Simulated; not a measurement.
In doubt: masses and optical values from hybrid runs of this build are listed as unsure, which bears on the screening that GW takes from such a start.

Rows from a G0W0 calculation on In2S3 (R-3c) (G0W0 on HSE06, plane waves, PAW; PAW set soft_1; 4×4×4 mesh, 495 empty bands, screening to 100 eV, PAW set soft_1 files), in eV. Spin-orbit coupling is left out.

```
row                       k  band   start       Σx  Σc at the solution      Vxc
  A                       Γ    c2   9.894  -10.782              -3.484  -14.499
  B                       Γ    v1   6.297  -18.311               2.046  -16.212
  C                       Γ    c1   8.105  -11.725              -3.475  -15.378
  D  (0.000, 0.250, -0.250)    c1   9.601  -10.435              -3.462  -14.104
  E  (0.000, 0.250, -0.250)    v1   6.464  -18.608               2.001  -16.553
  F  (0.000, 0.250, -0.250)    c2  10.242  -10.487              -3.797  -14.484
```

**Question.** Work out each quasiparticle level and how far it moved.

The quasiparticle equation reads E = start + Σx + Σc(E) − Vxc.

```
row  E (eV)  shift (eV)
  A  10.128      +0.234
  B   6.245      −0.053
  C   8.282      +0.178
  D   9.809      +0.207
  E   6.409      −0.054
  F  10.442      +0.200
```

The gap over the computed points goes from 1.64 eV to 1.87 eV.

Limits: not at the basis limit; no spin-orbit coupling.

Measured cost: 2 min on 1 × NVIDIA H100 80GB HBM3 (shared by up to 6 runs) with 3 threads of AMD EPYC 7R13 (Zen 3), shared host (G0W0, HSE06, In2S3, 10 atoms, k-mesh 4×4×4, cutoff 420 eV, 495 empty bands, screening cutoff 100 eV, contour deformation).

[Paths, hosts, dates, memory and timing lines, banners, echoed tables and standing remarks are left out of the program output.]

[Logs are printed without paths, hosts, clocks, repeated set-up lines and the standing remarks that a program may print on its own settings, such as how far it seeks lower states.]

[Runs of the session that timed out or met a known fault of the program may be left out.]

[Cells called generated may have been cut or substituted from an entry of the Crystallography Open Database or the Materials Project.]

[Hosts, paths, dates, database ids (printed as entryN), source tags and the programs' standing remarks are cut or masked in the printed files.]
